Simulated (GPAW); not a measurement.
# A resonance of the S K edge of Na2S (Fm-3m) against bond length

The cell was scaled uniformly, with the atoms at fixed fractional places, and the S K spectrum of atom 1 (8 Na at 2.83 Å (cubic, site symmetry m-3m) at V × 1) was computed each time (GPAW, PBE, full core hole (charged cell), 12-atom cell with 6.5 Å between holes, 3×3×3 k points, dipole transitions, Gaussian full width 0.9 eV up to 4 eV, rising linearly to 3.5 eV at 25 eV). One of the maxima over 12 eV that can be followed through the series is drawn at random; its energy counts from each run's own zero, the lowest empty level, and is refined by a parabola through three grid points.

| volume | nearest distance R (Å) | maximum (eV) |
| --- | --- | --- |
| V × 0.91 | 2.747 | 15.00 |
| V × 0.97 | 2.806 | ? |
| V × 1 | 2.835 | 14.34 |
| V × 1.03 | 2.863 | 14.14 |

The database entry behind the starting cell differs from later determinations by our own check (about 0.15 % long), so it need not match the best structure at ambient conditions.

**Question.** A scattering resonance should follow E = a + b/R². Fit this to the given rows and predict the maximum at V × 0.97.

With x = 1/R²: 0.13252, 0.12442 and 0.12200 Å⁻², mean 0.12631; the mean of E is 14.493 eV. Σ(x − x̄)(E − Ē) = 0.004959 and Σ(x − x̄)² = 6.071e-05, so b = 81.7 eV Å² and a = 14.493 − 81.7 × 0.12631 = 4.18 eV. The line passes the given rows within 0.00 eV. At R = 2.806 Å, x = 0.12701 and E = 14.55 eV. The run gives 14.55 eV: the interpolation misses by +0.00 eV, against a total move of 0.86 eV over the series. The offset a shouldn't be read as the rule's energy origin: the zero itself moves with volume. Over so small a range of R any smooth trend fits this form. The mesh is coarse (0.32 Å⁻¹ between points), so small maxima may be mesh ripples. Lifetime broadening is put in by hand, and intensities beyond about 20 eV depend on it and on the partial waves; weight that the partial waves miss at high energy is lost.

Wall times in the study that this comes from, which may hold more runs than are used here (GPAW, PBE, Na2S, cutoff 500 eV), all on 2 MPI ranks of Arm Neoverse V1, shared host:

| run | atoms | k-mesh | spectrum's k-mesh | empty bands | core hole | wall time |
| --- | --- | --- | --- | --- | --- | --- |
| SCF | 3 | 7×7×7 | – | – | – | 7.6 s |
| core-level spectrum | 12 | 3×3×3 | 3×3×3 | 169 | FCH | 1.8 min |
| core-level spectrum | 12 | 3×3×3 | 3×3×3 | 154 | FCH | 98 s |
| core-level spectrum | 12 | 3×3×3 | 3×3×3 | 164 | FCH | 1.9 min |
| core-level spectrum | 12 | 3×3×3 | 3×3×3 | 174 | FCH | 1.9 min |

[Hosts, paths, dates, database ids (printed as entryN), source tags and the programs' standing remarks are cut or masked in the printed files.]

[Lists of maxima count a maximum above −3 eV only where it reaches 4 % of the highest in the window and stands out from its surroundings by 2 % of it (1.5 % where it reaches 55 %); shoulders and weaker maxima are passed over, and of the rest the first, up to two pre-edge ones and the few strongest are named.]
